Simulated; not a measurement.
# ZnO (P6_3mc): Ag_Zn, q = +1, part 2 of 2

Aim: the structure, spin and electronic states of Ag_Zn in ZnO (P6_3mc) with charge +1. The model is a cell of 72 host atoms with 1 Zn taken out and 1 Ag put in.

Plane-wave PAW DFT, r2SCAN; relaxation and single points of a defect supercell at fixed charge in a uniform background.

So far: The starting structure; Geometry, r2SCAN.

### Step 3. Single point on the relaxed structure

Level of this step: plane-wave PAW DFT, r2SCAN; single point of a charged defect supercell on the structure relaxed with r2SCAN; PAW set soft_1.

The relaxed structure is kept and the sampling changed to a 2×2×2 shifted mesh. This run also reports how far each state near the gap is spread, and the spin density at the nuclei.

The sampling is now a 2×2×2 shifted mesh.

The input, qp1_M2.point/input.yaml:

```yaml
crystal:
  checkpoint: "../qp1_M2.relax.run"
  host: checkpoint
total_charge: 1
basis:
  ecutwfc: 500
  xc_grid: 2
hamiltonian:
  xc: r2scan
  pseudopotentials: { kind: paw, paw: { folder: soft_1 } }
kpoints:
  mp_grid: { grid: [2, 2, 2], shift: [0.5, 0.5, 0.5] }
magnetization:
  spin_polarized: true
  initial_magnetization: 2
  spin_locking: { lock_magnetization: hard }
scf:
  occupations: { method: fermi_dirac, width: 0.01 }
  max_iter: 100
output:
  forces: true
  eigenvalues: true
  charged_corrections:
    epsilon: [5.3, 5.3, 5.34]
    static_epsilon: [10.07, 10.07, 10.93]
    defect_position: [0.444444, 0.555556, 0.500209]
  eigenstates: { localisation: true }
  populations: true
  efg: {}
checkpoint:
  read: "../qp1_M2.relax.run"
  write: "../qp1_M2.point.run"
  compress: false
  write_wavefunctions: false
  write_every: 100000
```

Run with:

```
> dft run input.yaml --threads 8 --pin off --max-ram 15073MiB --backend cpu --events-out ev --progress --plain --runs-dir out
```

Numbers of over 12 decimals in the logs are rounded to 6 here.

Output:

```text
[...]
crystal.checkpoint: the structure is that of <dir>, a `relax` run, at its step 9: its result, under r2scan at a charge of 1 e; 72 atoms read, 0 with a starting moment; crystal.structure_sha256 for this input is
Ag: output.efg is read without spin–orbit coupling, which moves field gradients at and beside such atoms by some per cent and up to a factor of two; PAW files take it under magnetization.noncollinear and magnetization.spin_orbit
[...]
Crystal: 72 atoms, lattice volume = 850.248 Å³
Basis set: ecut = 500 eV, 21561 PW (Γ), exchange–correlation on 144×144×160 points (8 copies of the dense FFT grid, shifted against one another)
Bands: 400, of which v1, the nominal top of the filled ones, is band 327 counted from 1 (326 counted from 0)
Symmetry: 1 space group operations
[...]
k-points: 4 of 8 (time reversal used)
[...]
Stability of the state it starts from, as read at its close in the collinear treatment: not read, because the mixer in use, unlike msr1, does not test its closes by its own steps (another_mixer); its run was given moments
Starting moments: Σ|m| = 2 μB on 72 of 72 sites; this step starts from the density that it was given
[...]
SCF iter  14: F=-144498.728244 eV  HF=-144498.728244 eV  |F-HF|=1.86e-9  |Δ(HF+E_count)|=   1.53e-7  Δρ=1.73e-6 (↑1.73e-6 ↓1.69e-6)  dr2=6.78e-8  dr2_τ=6.61e-10  dr2_m=1.41e-9  M=2.000 μB ∫|m|=2.317 μB  ethr=1.53e-11  ⟨swp⟩=4.6  Hψ=11328  notcnv=0
SCF 1 converged in 14 iterations: F = -144498.728244 eV  dr2 = 6.78e-8
[...]
this state was not tested for a lower state beside it, because the mixer in use, unlike msr1, does not test its closes by its own steps (another_mixer; see scf.mixing.algorithm and scf.lower_state_search)
SCF converged after 14 iterations
Magnetization: 2.0000 μB (328.0000 up, 326.0000 down)
Absolute magnetization: 2.3243 μB (∫|ρ↑−ρ↓|, with the PAW one-centre terms)
[...]
Per-site moments (μB) at R_I (Å): [(0.0037546, 0.809913), (0.00348046, 0.810330), (0.013269, 0.807664), [... 69 left out ...]
Free energy (F): -144498.728244 eV
[...]
Internal energy: -144498.726931 eV  (E = F + TS)
E sigma→0 (E₀):  -144498.727587 eV
Entropy (-TS):   -0.001312 eV (-0.018 meV/atom)
Fermi energy:    7.082471 (↑ 8.047657, ↓ 7.082426) eV
[...]
--- Forces (eV/Å), atoms counted from 1 ---
  atom   1  Zn     0.02870881     0.00277066    -0.00727919
  atom   2  Zn     0.00977872     0.02842961    -0.02128921
  [... 8 atoms left out ...]
  atom  11  O     -0.03190555     0.03968794    -0.04610832
  [... 1 atom left out ...]
  atom  13  Zn     0.07288537     0.07919087    -0.01219957
  [... 21 atoms left out ...]
  atom  35  O      0.12437149    -0.06493159    -0.05391020
  atom  36  O     -0.04524947     0.02656008     0.01076554
  atom  37  Zn    -0.09143826     0.05109500    -0.03052638
  atom  38  Ag     0.01790968    -0.02410858    -0.03979911
  [... 1 atom left out ...]
  atom  40  O      0.01834003    -0.02677175     0.24600163
  atom  41  Zn    -0.01229483    -0.02417566    -0.00395724
  [... 1 atom left out ...]
  atom  43  O     -0.03561829     0.03230567    -0.06360961
  [... 18 atoms left out ...]
  atom  62  Zn    -0.05435630    -0.06806882    -0.00172942
  [... 10 atoms left out ...]
  max |Σ_I F_I| component: 2.90e-2 eV/Å
--- PAW observables at the nuclei: V_zz in 10²¹ V/m², potentials from the cell's mean, atoms counted from 1 ---
  [... 20 lines on atoms farther from the defect left out ...]
  atom  11  O  V_zz =    +1.199279   η = 0.6260   by run symmetry: allowed
            electrostatic potential = -623.800509 V   contact ρ = 2156.300600 e/Å³   contact ρ_s (e/Å³): all electrons +0.247020, valence +0.587490
  [... 2 lines on atoms farther from the defect left out ...]
  atom  13  Zn V_zz =    +1.812210   η = 0.1850   by run symmetry: allowed
[...]
atom  35  O  V_zz =    +3.706862   η = 0.1215   by run symmetry: allowed
[...]
atom  36  O  V_zz =    -0.707067   η = 0.1947   by run symmetry: allowed
[...]
atom  37  Zn V_zz =    +1.833829   η = 0.1497   by run symmetry: allowed
[...]
atom  38  Ag V_zz =    +4.812308   η = 0.6796   by run symmetry: allowed
[...]
atom  40  O  V_zz =    +3.925984   η = 0.0101   by run symmetry: allowed
[...]
atom  41  Zn V_zz =    +1.588367   η = 0.8262   by run symmetry: allowed
[...]
atom  43  O  V_zz =    +2.237550   η = 0.3526   by run symmetry: allowed
[...]
atom  62  Zn V_zz =    +1.218966   η = 0.3306   by run symmetry: allowed
[...]
F Makov-Payne    = n/a  (the rows are of the electrons' constant alone; dft place-levels tells what screens the charge)
[...]
--- Band table (eV; the first three rows and the last of 8) ---
[...]
[... further k-points left out ...]
--- Löwdin populations: 72 sites ---
  site symbol       q [e]    m [muB]
     0     Zn     10.5106     0.0016
     1     Zn     10.5116     0.0015
  [... 8 atoms left out ...]
    10      O      7.1926     0.2064
  [... 1 atom left out ...]
    12     Zn     10.5020     0.0062
  [... 21 atoms left out ...]
    34      O      7.1668     0.2577
    35      O      7.2900     0.0269
    36     Zn     10.5020     0.0061
    37     Ag     18.0159     0.3910
  [... 1 atom left out ...]
    39      O      7.1575     0.2651
    40     Zn     10.5008     0.0069
  [... 1 atom left out ...]
    42      O      7.1783     0.2338
  [... 18 atoms left out ...]
    61     Zn     10.4961     0.0087
  [... 10 atoms left out ...]
  spilling = 0.008909 (of n_electrons = 654.000000)
```

Wall time 5.4 min (8 threads of Arm Neoverse V1, shared host); peak memory 10 GiB.

Under r2SCAN at a 2×2×2 shifted mesh the largest force component on this structure is 0.25 eV/Å, so it isn't at rest in these settings.

States next to the filling edge at the first k-point, on the run's own zero (eigenstates.tsv). The participation number counts the atoms that a state is spread over, of 72; bands count from 0.

| spin | band | energy (eV) | occupation | participation | largest share on | share |
| --- | --- | --- | --- | --- | --- | --- |
| down | 320 | 6.585 | 1.00 | 46.2 | Ag38 | 0.06 |
| down | 321 | 6.652 | 1.00 | 54.6 | O39 | 0.03 |
| down | 322 | 6.668 | 1.00 | 53.4 | O44 | 0.03 |
| down | 323 | 6.777 | 1.00 | 56.1 | O51 | 0.03 |
| down | 324 | 6.833 | 1.00 | 51.6 | O71 | 0.04 |
| down | 325 | 6.894 | 1.00 | 13.2 | Ag38 | 0.20 |
| down | 326 | 7.121 | 0.02 | 7.3 | Ag38 | 0.27 |
| down | 327 | 7.172 | 0.00 | 9.2 | Ag38 | 0.24 |
| down | 328 | 9.725 | 0.00 | 71.1 | Ag38 | 0.02 |
| down | 329 | 10.591 | 0.00 | 58.4 | Ag38 | 0.03 |
| down | 330 | 10.619 | 0.00 | 59.4 | Zn29 | 0.03 |
| up | 322 | 6.628 | 1.00 | 50.6 | O60 | 0.04 |
| up | 323 | 6.634 | 1.00 | 54.4 | O40 | 0.04 |
| up | 324 | 6.670 | 1.00 | 53.7 | Ag38 | 0.04 |
| up | 325 | 6.684 | 1.00 | 48.1 | Ag38 | 0.06 |
| up | 326 | 6.798 | 1.00 | 62.4 | O20 | 0.02 |
| up | 327 | 6.873 | 1.00 | 62.4 | O55 | 0.03 |
| up | 328 | 9.687 | 0.00 | 70.8 | Ag38 | 0.02 |
| up | 329 | 10.537 | 0.00 | 56.7 | Ag38 | 0.04 |
| up | 330 | 10.591 | 0.00 | 59.4 | Zn29 | 0.03 |
| up | 331 | 10.852 | 0.00 | 69.4 | O36 | 0.02 |
| up | 332 | 11.460 | 0.00 | 56.2 | Ag38 | 0.03 |

Under r2SCAN at the first k-point of a 2×2×2 shifted mesh, the highest filled state is spin down, spread over 13 of 72 atoms, and the lowest empty one, 0.23 eV above it, is spin down, spread over 7 of 72 atoms.

Löwdin populations of the atoms near the centre, and their excess over far atoms of the same element, which can also hold differences between inequivalent host sites (the log counts sites from 0):

```
atom  distance from the centre (Å)  electrons  excess
Ag38                          0.09     18.016       -
 O35                          2.09      7.167  -0.137
 O40                          2.11      7.158  -0.146
 O43                          2.19      7.178  -0.125
 O11                          2.21      7.193  -0.111
 O36                          3.21      7.290  -0.013
Zn62                          3.24     10.496  -0.016
Zn37                          3.25     10.502  -0.010
```

The largest moments in the atoms' spheres: Ag38 0.40, O40 0.22, O35 0.22, O43 0.20, O11 0.18, O51 0.05 μB.

Isotropic hyperfine couplings from the contact spin densities (Fermi contact term with core polarisation, no dipolar part), the largest:

```csv
atom,isotope,distance from the centre (Å),contact spin density (e/Å³),A (MHz)
Ag38,107Ag,0.09,-4.18,56.3
O40,17O,2.11,0.399,-17.9
O35,17O,2.09,0.348,-15.6
O43,17O,2.19,0.296,-13.3
O11,17O,2.21,0.247,-11.1
Zn62,67Zn,3.24,-0.374,-7.8
Zn30,67Zn,3.25,-0.373,-7.7
Zn70,67Zn,3.29,-0.370,-7.7
Zn46,67Zn,3.27,-0.359,-7.5
Zn6,67Zn,3.30,-0.355,-7.4
```

From the caveats of place-levels on the r2SCAN run of this state at a 2×2×2 shifted mesh, each cut to its opening words:

- charge +1 (2 μB): it parts from the run at its places by a charge that spreads by about 1.8 Å along one vector (1.5 Å or more is wide), by its potential at epsilon [5.3, 5.3, [...]
- charge +1 (2 μB): a band-filling correction moves a carrier to the host's band edge, which changes its energy by -0.088 eV
- charge +1 (2 μB): its displacements don't fall off away from the defect: farther atoms stand 0.013 Å off the host's places
- charge +1 (2 μB): flagged: stability check not made

### Step 4. Summary of results

```yaml
charge: +1
total_moment: 2.00 μB, locked in the input
energy_gained_in_the_first_finished_relaxation_of_this_state_as_set_up: 2.19 eV, from the randomly displaced start
largest_displacement_from_the_ideal_sites: 0.24 Å
neighbours_of_ag38: O 2.14, O 2.15, O 2.16, O 2.16, O 3.18, Zn 3.19, Zn 3.20, Zn 3.20, Zn 3.21 Å
move_of_ag38_off_its_site: 0.09 Å
highest_filled_state_at_the_first_k_point: spin down, spread over 13 of 72 atoms
lowest_empty_state_at_the_first_k_point: 0.23 eV above it, spin down, spread over 7 of 72 atoms
largest_moment_in_an_atom_s_sphere: 0.40 μB on Ag38
```

At charge +1 the cell relaxes by 2.19 eV from its start (a figure that depends in part on that start) in its first finished relaxation; after the last one (r2SCAN) atoms stand up to 0.24 Å from the ideal sites; at the first k-point the highest filled state is spread over 13 of 72 atoms and the lowest empty one lies 0.23 eV above it. place-levels (r2SCAN) holds charge +1 at 2 μB (lowest) and 0 μB (0.11 eV over the lowest), and puts (+1/0) at -0.02 eV (with band filling) above the valence top, with a gap of 1.23 eV. The energy fell by 2.191 eV from the randomly displaced start; against the sites as typed, O11 ends farthest off, by 0.24 Å, once the mean shift is taken out. Against a neutral run at the same places, place-levels reads the difference in charge as wide (1.83 Å where it is widest against the cell, wide from 1.46 Å); the carrier so read can be that of either run. Under r2SCAN at a 2×2×2 shifted mesh, the place-levels run that reads this state adds a band-filling term of -0.09 eV, which it does where it finds carriers beyond a band edge of the host. Keep in mind: r2SCAN makes the gap too small and tends to spread out bound carriers; spin–orbit coupling, which can matter with heavy atoms, is left out; force components of up to 0.25 eV/Å remain in a run at the final settings.

[Logs are printed without paths, hosts, clocks, repeated set-up lines and the standing remarks that a program may print on its own settings, such as how far it seeks lower states.]

[Hosts, paths, dates, database ids (printed as entryN), source tags and the programs' standing remarks are cut or masked in the printed files.]

[A defect's name tells the site on which it was built; relaxed atoms can leave that site.]

[For some hosts the program warned that the k-mesh of the response run may be too coarse for force constants and the static dielectric constant; such warnings are not shown here.]
